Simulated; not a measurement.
# AlCu (Pm-3m): phonon inputs changed

Which inputs matter for the phonons of AlCu (Pm-3m), and which break the run?

Calculated with an electronic-structure code; DFT PBEsol, scalar-relativistic, plane waves, PAW.

## 1. The starting structure

Symmetry: Pm-3m, No. 221, cubic system. The conventional cell has a = 2.955 Å, b = 2.955 Å, c = 2.955 Å, α = 90.00°, β = 90.00°, γ = 90.00°. Nearest to Al lie 8 Cu at 2.56 Å. Nearest to Cu lie 8 Al at 2.56 Å. Farther neighbours are not listed.

## 2. Phonons on a q mesh

The cell comes from relaxations at this level that are not shown. Stability and thermal properties need the whole zone. Linear response on a 4×4×4 q mesh gives force constants as far as a supercell of that size would.

The input, input.yaml:

```yaml
crystal:
  lattice:
    - [2.9551046821, 0.0, 0.0]
    - [0.0, 2.9551046821, 0.0]
    - [0.0, 0.0, 2.9551046821]
  atoms:
    - { symbol: Al, position: [0.0, 0.0, 0.0] }
    - { symbol: Cu, position: [0.5, 0.5, 0.5] }
kpoints:
  mp_grid: { grid: [12, 12, 12] }
hamiltonian:
  xc: pbesol
scf:
  occupations: { method: methfessel_paxton, width: 0.15 }
output:
  eigenvalues: true
phonons:
  method: dfpt
  qmesh: [4, 4, 4]
  temperatures: { t_max: 1000, t_step: 50 }
  qpath:
    path:
      - [[0.0, 0.0, 0.0], [0.0, 0.5, 0.0], [0.5, 0.5, 0.0], [0.0, 0.0, 0.0], [0.5, 0.5, 0.5], [0.0, 0.5, 0.0]]
      - [[0.5, 0.5, 0.5], [0.5, 0.5, 0.0]]
    npoints: 10
```

Launch:

```console
$ dft run input.yaml --threads 4 --pin off --max-ram 7168MiB --backend cpu --events-out ev --progress --plain --runs-dir out
```

Numbers of over 12 decimals in the logs are rounded to 6 here.

The log of the run:

```text
Engine: dft, x86_64-unknown-linux-gnu
Pseudopotentials: kind: paw
Pseudopotential: Al, paw, valence charge 3, recommended cutoff 420 eV (normal), Al.paw
Pseudopotential: Cu, paw, valence charge 19, recommended cutoff 420 eV (normal), Cu.paw
Functional definition: PBEsol
  exchange = pbesol_x
  correlation = pbesol_c
Crystal: 2 atoms, lattice volume = 25.806 Å³
Basis set: ecut = 420 eV, 485 PW (Γ), exchange–correlation on 40×40×40 points (8 copies of the dense FFT grid, shifted against one another)
Bands: 15, of which v1, the nominal top of the filled ones, is band 11 counted from 1 (10 counted from 0)
Symmetry: 48 space group operations
k-points: 84 of 1728
Non-local potential: Al, projectors of the file, l = 0: 2, l = 1: 2, l = 2: 1
Non-local potential: Cu, projectors of the file, l = 0: 3, l = 1: 2, l = 2: 3, l = 3: 1
PAW form: soft (Blöchl's): semilocal exchange-correlation on the pseudo side does not see the compensation charge
PAW frozen core: Al, regenerated for the run's functional, and the local potential with it (the file was generated under x = pbe(κ = 0.804, μ = 0.219515), c = pbe(β = 0.066725))
PAW frozen core: Cu, regenerated for the run's functional, and the local potential with it (the file was generated under x = pbe(κ = 0.804, μ = 0.219515), c = pbe(β = 0.066725))
PAW one-centre angular grid: Al, 110 points (default); XC on 64 Gauss nodes
PAW one-centre angular grid: Cu, 590 points (default); XC on 64 Gauss nodes
Initial density: superposition of atomic densities (neutral atoms: chi_scale 0, normalization atom), corrected by the library's trained network
Initial wavefunctions: pseudopotential atomic-orbital guess
Functional: x = pbesol(κ = 0.804, μ = 0.123457), c = pbesol(β = 0.046)
SCF iter   1: F=—  HF=-7113.651350 eV  |F-HF|=—  |Δ(HF+E_count)|=         —  Δρ=1.77e-2  dr2=4.15e-2  ethr=1.77e-3  ⟨swp⟩=4.2  Hψ=5638  notcnv=0
preconditioner: auto → none  [metal: Δε(μ)=0.032 eV  Ē_g=9.944 eV  σ=0.150 eV  W_gap=0.18  n_scr=6 (ndim 8)  ℏωp=27.4 eV  f_vac=0.000  D(μ)=0.53/eV (n_scr^D=0)  sad-step TF]
SCF iter   2: F=—  HF=-7113.643521 eV  |F-HF|=—  |Δ(HF+E_count)|=   7.83e-3  S|Δr|=    0.00e0  Δρ=3.07e-3  dr2=1.27e-3  ethr=1.89e-4  ⟨swp⟩=2.6  Hψ=2526  notcnv=0  defer=1
SCF iter   3: F=—  HF=-7113.643037 eV  |F-HF|=—  |Δ(HF+E_count)|=   4.85e-4  S|Δr|=    0.00e0  Δρ=1.45e-3  dr2=2.73e-4  ethr=5.78e-6  ⟨swp⟩=1.2  Hψ=1270  notcnv=0  defer=1
SCF iter   4: F=—  HF=-7113.642938 eV  |F-HF|=—  |Δ(HF+E_count)|=   9.85e-5  S|Δr|=    0.00e0  Δρ=7.00e-5  dr2=5.72e-7  ethr=1.24e-6  ⟨swp⟩=2.0  Hψ=1819  notcnv=0  defer=2
SCF iter   5: F=—  HF=-7113.642933 eV  |F-HF|=—  |Δ(HF+E_count)|=   5.18e-6  S|Δr|=    0.00e0  Δρ=1.04e-5  dr2=9.71e-9  ethr=2.60e-9  ⟨swp⟩=2.0  Hψ=1798  notcnv=0  defer=2
SCF iter   6: F=—  HF=-7113.642933 eV  |F-HF|=—  |Δ(HF+E_count)|=   1.09e-8  S|Δr|=    0.00e0  Δρ=1.18e-6  dr2=1.44e-10  ethr=4.42e-11  ⟨swp⟩=2.0  Hψ=2185  notcnv=0  defer=2
SCF iter   7: F=-7113.642933 eV  HF=-7113.642933 eV  |F-HF|=0.00e0  |Δ(HF+E_count)|=  1.39e-10  S|Δr|=    0.00e0  Δρ=1.12e-7  dr2=8.16e-13  ethr=1.00e-12  ⟨swp⟩=5.3  Hψ=5189  notcnv=0
SCF 1 converged in 7 iterations: F = -7113.642933 eV  dr2 = 8.16e-13
  greatest PAW one-centre occupation: 1.000 electrons in one spin orbital (limit 2), on the Cu atom at site 1 (counted from 0), in its partial waves of l = 0
Initial density: read from a saved state, or passed on in memory by an earlier SCF of this step, an earlier step, the calling program or the single point that the run made first
iter 1 solved again at ethr=1.10e-9 eV; its pass at ethr=3.10e-3 eV (dr2=2.43e-7 eV) is discarded
SCF iter   1: F=—  HF=-7113.642933 eV  |F-HF|=—  |Δ(HF+E_count)|=         —  Δρ=1.19e-7  dr2=9.76e-13  ethr=1.10e-9  ⟨swp⟩=4.0  Hψ=9950  notcnv=0
preconditioner: auto → none  [metal: Δε(μ)=0.061 eV  Ē_g=10.023 eV  σ=0.150 eV  W_gap=0.33  n_scr=6 (ndim 8)  ℏωp=27.4 eV  f_vac=0.000  D(μ)=0.58/eV (n_scr^D=0)]
SCF iter   2: F=-7113.642933 eV  HF=-7113.642933 eV  |F-HF|=0.00e0  |Δ(HF+E_count)|=   1.17e-7  S|Δr|=    0.00e0  Δρ=6.45e-8  dr2=2.81e-13  ethr=1.00e-12  ⟨swp⟩=5.2  Hψ=4714  notcnv=0
SCF 2 converged in 2 iterations: F = -7113.642933 eV  dr2 = 2.81e-13
phonons: the bands overlap, so this run is a metal and interpolates without the dipole-dipole term. If the crystal is really an insulator or semiconductor, its LO-TO splitting is missing
NSCF: frozen V_eff on 84 k-points
NSCF: frozen V_eff on 196 k-points
DFPT response loops at q = (0, 0, 0) (fractional): preconditioner auto → Kerker (q_TF=auto, 2.657 Å⁻¹) (partly filled bands, converged f_vac=0.000); β = 1.00, the filter's whole step (`scf.mixing.beta` (0.50) is not read by the response loops under this deck's `scf.mixing.preconditioner`; to damp them name `kerker` or `kerker_dos`, under which they read `scf.mixing.beta`, and type it under 1.00, their step now; both keys bind the ground state too); Broyden in place of MSR1
NSCF: frozen V_eff on 1176 k-points
DFPT response loops at q = (0, 0, 0.25) (fractional): mixed as the last ones told, above
NSCF: frozen V_eff on 686 k-points
DFPT response loops at q = (0, 0, -0.5) (fractional): mixed as the last ones told, above
NSCF: frozen V_eff on 2016 k-points
DFPT response loops at q = (0, 0.25, 0.25) (fractional): mixed as the last ones told, above
NSCF: frozen V_eff on 1176 k-points
DFPT response loops at q = (0, 0.25, -0.5) (fractional): mixed as the last ones told, above
NSCF: frozen V_eff on 686 k-points
DFPT response loops at q = (0, -0.5, -0.5) (fractional): mixed as the last ones told, above
NSCF: frozen V_eff on 1872 k-points
DFPT response loops at q = (0.25, 0.25, 0.25) (fractional): mixed as the last ones told, above
NSCF: frozen V_eff on 2016 k-points
DFPT response loops at q = (0.25, 0.25, -0.5) (fractional): mixed as the last ones told, above
NSCF: frozen V_eff on 1176 k-points
DFPT response loops at q = (0.25, -0.5, -0.5) (fractional): mixed as the last ones told, above
NSCF: frozen V_eff on 392 k-points
DFPT response loops at q = (-0.5, -0.5, -0.5) (fractional): mixed as the last ones told, above
SCF converged after 7 iterations
Stability not checked: this state was not tested for a lower state beside it, because cold or Methfessel-Paxton smearing, or corrected tetrahedra, fill the levels in a way that the test cannot read (fill_not_monotonic; see scf.lower_state_search)
Free energy (F): -7113.642933 eV
Harris-Foulkes:  -7113.642933 eV  (|F-HF|=0.00e0)
Internal energy: -7113.642521 eV  (E = F + TS)
E sigma→0 (E₀):  -7113.642830 eV
Entropy (-TS):   -0.000412 eV (-0.206 meV/atom)
Fermi energy:    13.653948 eV
--- Per-component energies (eV) ---
  E_band       = -421.127612
  E_kinetic    = 325.225737
  E_local      = -5147.323707  (includes V_loc(G=0)·N_el)
  E_nonlocal   = 398.365486
  E_hartree    = 2298.857387
  E_xc         = -129.970642
  E_vxc        = -146.608735  (∫ρ·V_xc dr)
  E_paw        = -2078.549947  (= ΣΔE_a)
  E_vpaw       = -448.501483  (= ΣTr[D̂ρ^β])
  E_aug_tail   = 0.000301  (compensation charges beyond the density's cutoff)
  E_ewald      = -2780.472477
  E_core_change = 0.225341  (= ΣΔE_core)
  E_smearing   = -0.000412  (= −TS)
  E_closure    = 0.000000  (closes the sum)
  Σ components = -7113.642933   (vs F -7113.642933, Δ=0.00e0)
--- Band table (eV; the first three rows and the last of 84) ---
  k-point 0: bands = [... 7 lower, 9.6773, 9.6773, 9.6773, 17.5806, 17.5806, 17.5806, 20.0417, 20.0417]
  k-point 1: bands = [... 7 lower, 9.6423, 9.6423, 9.6811, 16.2774, 17.7269, 17.7269, 20.0803, 21.1283]
  k-point 2: bands = [... 7 lower, 9.5498, 9.5498, 9.6916, 14.3158, 18.1542, 18.1542, 20.1941, 22.3161]
  k-point 83: bands = [... 7 lower, 10.1074, 10.1074, 14.2896, 14.2896, 14.2896, 15.7799, 15.9785, 15.9785]
--- Phonons (Γ-DFPT): 2 representative perturbations + reference (Σ response iterations 7) ---
  ASR residual: 9.366e-5 → 0.000e0 eV/Å²; symmetrization residual: 2.670e-6 eV/Å²
  ASR residual per site (eV/Å²): 4.23e-5 9.37e-5
  Γ frequencies (cm⁻¹): 0.00 0.00 0.00 254.01 254.01 254.01
--- Phonons (arbitrary-q DFPT): 10 irreducible q on the 4×4×4 mesh ---
  q = [0.0000, 0.0000, 0.0000] (star 1, of the zone-centre solve; hermiticity 1.19e-6, symmetrization 1.09e-12): -0.00 -0.00 0.00 254.01 254.01 254.01
  q = [0.0000, 0.0000, 0.2500] (star 6, 4 solved perturbations in 1848 linear systems a pass and spin channel, the states on 588 of 1728 k-point pairs; hermiticity 5.85e-7, symmetrization 7.87e-14): 90.63 90.63 115.08 244.09 244.09 291.46
  q = [0.0000, 0.0000, -0.5000] (star 3, 4 solved perturbations in 1078 linear systems a pass and spin channel, the states on 343 of 1728 k-point pairs; hermiticity 7.25e-10, symmetrization 2.31e-10): 129.47 129.47 155.68 230.68 230.68 329.81
  q = [0.0000, 0.2500, 0.2500] (star 12, 4 solved perturbations in 3108 linear systems a pass and spin channel, the states on 1008 of 1728 k-point pairs; hermiticity 7.99e-8, symmetrization 4.07e-13): 29.12 124.65 151.54 241.40 282.67 292.18
  q = [0.0000, 0.2500, -0.5000] (star 12, 6 solved perturbations on 588 of 1728 k-point pairs; hermiticity 8.21e-7, symmetrization 2.29e-9): 98.92 114.41 146.65 235.42 289.17 319.91
  q = [0.0000, -0.5000, -0.5000] (star 3, 4 solved perturbations in 1078 linear systems a pass and spin channel, the states on 343 of 1728 k-point pairs; hermiticity 9.88e-7, symmetrization 1.29e-10): -49.22 -49.22 149.08 236.75 324.88 324.88
  q = [0.2500, 0.2500, 0.2500] (star 8, 2 solved perturbations on 936 of 1728 k-point pairs; hermiticity 1.54e-7, symmetrization 6.20e-13): 81.60 81.60 142.34 277.37 277.37 289.00
  q = [0.2500, 0.2500, -0.5000] (star 12, 4 solved perturbations in 3108 linear systems a pass and spin channel, the states on 1008 of 1728 k-point pairs; hermiticity 6.80e-7, symmetrization 1.74e-8): 88.33 110.14 125.87 257.35 291.00 315.41
  q = [0.2500, -0.5000, -0.5000] (star 6, 4 solved perturbations in 1848 linear systems a pass and spin channel, the states on 588 of 1728 k-point pairs; hermiticity 7.90e-7, symmetrization 4.22e-9): 65.01 65.01 140.66 266.67 305.54 305.54
  q = [-0.5000, -0.5000, -0.5000] (star 1, 2 solved perturbations on 196 of 1728 k-point pairs; hermiticity 2.49e-10, symmetrization 1.24e-10): 121.50 121.50 121.50 284.42 284.42 284.42
  sum rule: each row above includes the acoustic sum rule's correction from the zone centre's row sums; it moved no ω² by more than (0.65 cm⁻¹)²
  mesh force constants: q→R imaginary residual 3.46e-18; ASR residual 9.366e-5 → 0.000e0 eV/Å²; symmetrization residual 3.553e-15 eV/Å²
  interpolated dispersion: 62 rows × 6 modes
  density of states and harmonic sums: on the 24×24×24 q-mesh, interpolated from the force constants of a 4×4×4 supercell (no non-analytic term)
  largest difference from the sums on the solved wave vectors: F 2.48e-2 eV, S 3.24e-5 and C_V 8.33e-6 eV/K
  zero-point energy: 0.071184 eV/cell   skipped modes (ω ≤ 0): 41, of them read as no rigid motion or as one in doubt: 38 (5.165e-2 modes/cell left out, lowest -49.22 cm⁻¹)   left out of the sums: 8.64e-3 of the cell's modes: C_V's classical limit lies that fraction below 3 k_B per atom; for a crystal, a wire or a layer, F and S can be off by more, and a phonons.interpolated_qmesh denser along its periods is the remedy for the sampling
```

Run time: 4.5 min. Hardware: 4 threads of Intel Xeon 6975P-C (Granite Rapids), shared host; peak memory 1.3 GiB; 12 min of CPU time.

In the SCF lines HF is the Harris–Foulkes energy and dr2 the Hartree energy of the density residual, in eV; the loop may stop once dr2 is under the threshold and the program's other checks hold. Hψ counts applications of the Hamiltonian.

Numbers from this step:

| Property | Result |
| --- | --- |
| volume per atom | 12.90 Å³ |
| gap on the k-mesh | 0 eV |
| sum-rule residual before enforcement | 9.37e-5 eV/Å² |
| lowest frequency on the path | -49.22 cm⁻¹ |
| point group | m-3m |
| highest frequency on the path or at a solved wavevector | 329.8 cm⁻¹ |
| highest optical mode at the zone centre (no LO-TO term) | 254.0 cm⁻¹ |
| lowest optical zone-centre mode | 254.0 cm⁻¹ |
| lowest mode on the q mesh (acoustic modes at Γ apart) | -49.22 cm⁻¹ |

Frequencies (cm⁻¹) solved at each irreducible wavevector; negative means imaginary. Frequencies by wavevector, by row:

```tsv
q in reciprocal lattice units	star	mode 1	mode 2	mode 3	mode 4	mode 5	mode 6
0 0 0	1	0	0	0	254	254	254
0 0 0.25	6	90.6	90.6	115.1	244.1	244.1	291.5
0 0 -0.5	3	129.5	129.5	155.7	230.7	230.7	329.8
0 0.25 0.25	12	29.1	124.7	151.5	241.4	282.7	292.2
0 0.25 -0.5	12	98.9	114.4	146.7	235.4	289.2	319.9
0 -0.5 -0.5	3	-49.2	-49.2	149.1	236.8	324.9	324.9
0.25 0.25 0.25	8	81.6	81.6	142.3	277.4	277.4	289
0.25 0.25 -0.5	12	88.3	110.1	125.9	257.4	291	315.4
0.25 -0.5 -0.5	6	65	65	140.7	266.7	305.5	305.5
-0.5 -0.5 -0.5	1	121.5	121.5	121.5	284.4	284.4	284.4
```

Symmetry leaves 10 wavevectors to solve. The lowest mode among them, the acoustic zeros apart, lies at q = (0, -0.5, -0.5) and is imaginary, 49.2i cm⁻¹, so the energy falls along it.

[end of part 1 of 3]

[Logs are printed without paths, hosts, clocks, repeated set-up lines and the standing remarks that a program may print on its own settings, such as how far it seeks lower states.]

[Hosts, paths, dates, database ids (printed as entryN), source tags and the programs' standing remarks are cut or masked in the printed files.]
